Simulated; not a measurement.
# Trilayer GeS in a field along the normal: induced dipole (PBEsol)

A gate puts a field across trilayer GeS. How large is the induced dipole, and what happens to the gap?

All values are computed: unnamed code, PBEsol, plane waves, no spin–orbit coupling; sawtooth field with a dipole correction, atoms held at their zero-field places, cell area 15.67 Å². The field is the one in the vacuum. Energy changes count from the zero-field run.

| field (V/Å) | dipole (e·Å) | energy change (meV) | gap on the path (eV) |
| --- | --- | --- | --- |
| 0.05 | 0.062 | -1.6 | 1.30 |
| 0.1 | ? | ? | ? |
| 0.2 | 0.248 | -24.8 | 1.28 |
| 0.3 | 0.372 | -55.8 | 1.25 |
| 0.4 | 0.496 | -99.2 | 1.21 |

**Fit.** A least-squares line through the shown values, as rounded, is dipole = 0.000 + 1.24 × field (V/Å); it misses them by 0.000 e·Å at most. The fit misses the rows by 0.000 e·Å on average, and their plain mean by 0.140 e·Å, so the fit does better. The slope is the electronic polarisability of the cell, α = 1.24 e·Å²/V. It also sets the energy, −αF²/2 for a sheet without a dipole of its own: -99.2 meV at 0.4 V/Å. From the weakest to the strongest field the gap on the path changes by -0.09 eV, since the field shifts the levels of one sheet against the other.

**The withheld row.** The prediction is 0.000 + 1.24 × (0.1) = 0.124 e·Å. The run gave dipole 0.124 e·Å, energy change -6.2 meV, gap on the path 1.30 eV. The miss in dipole is +0.000 e·Å, within the scatter of the fitted rows. The mean of the shown rows would have missed by -0.170 e·Å.

Ions don't move, so the lattice part of the screening is missing; semilocal functionals overestimate polarisabilities somewhat.

Wall times in the study that this comes from, which may hold more runs than are used here (GeS, 12 atoms, cutoff 420 eV), all on 4 threads of Intel Xeon at 2.50GHz (Skylake/Cascade Lake), shared host:

| run | level | k-mesh | runs | wall time |
| --- | --- | --- | --- | --- |
| relaxation of atoms | PBEsol+D3(BJ) | 6×6×1 | 1 | 1.8 min |
| SCF, states at listed k-points and DOS | PBEsol | 8×6×1 | 1 | 89 s |
| SCF and bands | PBEsol | 8×6×1 | 5 | 1.7 to 1.8 min each |
